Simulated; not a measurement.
An input for the program (ZnGeN2 (Pna2_1)):

```yaml
crystal:
  lattice:
    - [5.454, 0.0, 0.0]
    - [0.0, 6.441, 0.0]
    - [0.0, 0.0, 5.194]
  atoms:
    - { symbol: Zn, position: [0.0843486068, 0.6248769667, -0.0005275035] }
    - { symbol: Zn, position: [0.9156513932, 0.3751230333, 0.4994724965] }
    - { symbol: Zn, position: [0.4156513932, 0.1248769667, 0.4994724965] }
    - { symbol: Zn, position: [0.5843486068, 0.8751230333, -0.0005275035] }
    - { symbol: Ge, position: [0.0770975227, 0.1254331051, -0.0002109322] }
    - { symbol: Ge, position: [0.9229024773, 0.8745668949, 0.4997890678] }
    - { symbol: Ge, position: [0.4229024773, 0.6254331051, 0.4997890678] }
    - { symbol: Ge, position: [0.5770975227, 0.3745668949, -0.0002109322] }
    - { symbol: "N", position: [0.0667369332, 0.1109544762, 0.3597355491] }
    - { symbol: "N", position: [0.9332630668, 0.8890455238, 0.8597355491] }
    - { symbol: "N", position: [0.4332630668, 0.6109544762, 0.8597355491] }
    - { symbol: "N", position: [0.5667369332, 0.3890455238, 0.3597355491] }
    - { symbol: "N", position: [0.0967660613, 0.6393794508, 0.3910028866] }
    - { symbol: "N", position: [0.9032339387, 0.3606205492, 0.8910028866] }
    - { symbol: "N", position: [0.4032339387, 0.1393794508, 0.8910028866] }
    - { symbol: "N", position: [0.5967660613, 0.8606205492, 0.3910028866] }
kpoints:
  mp_grid: { grid: [2, 2, 2] }
hamiltonian:
  xc: lda
  pseudopotentials: { kind: paw, paw: { folder: soft_1 }, xc_functional: pbe }
scf:
  occupations: { method: fixed }
gw:
  n_empty_bands: 414
  ecut_chi: 100
  qp_bands: [lowest, c2]
  qp_kpoints: [[0, 0, 0]]
  screening: { model: contour_deformation }
```

```sh
dft run input.yaml --threads 3 --pin off --max-ram 92160MiB --backend cuda --events-out ev --progress --plain --runs-dir out --devices 1 --max-vram 13GiB
```

Question: How long will it take on 1 × NVIDIA H100 80GB HBM3 (shared by 6 runs) with 3 threads of AMD EPYC 7R13 (Zen 3), shared host, and how much memory?

It took 43 s; on shared hardware allow 22 s to 87 s. Peak host memory was 1.5 GiB. The sizes that set the cost: 3603 plane waves a state, 8 irreducible k points, 486 bands summed, 403 plane waves in the screening and 10 SCF cycles.

The screening grows as filled bands × empty bands × pairs of k points, times the square of the screening basis for the matrix.

[Paths, hosts, dates, memory and timing lines, banners, echoed tables and standing remarks are left out of the program output.]

[Logs are printed without paths, hosts, clocks, repeated set-up lines and the standing remarks that a program may print on its own settings, such as how far it seeks lower states.]

[Runs of the session that timed out or met a known fault of the program may be left out.]

[Cells called generated may have been cut or substituted from an entry of the Crystallography Open Database or the Materials Project.]

[Hosts, paths, dates, database ids (printed as entryN), source tags and the programs' standing remarks are cut or masked in the printed files.]
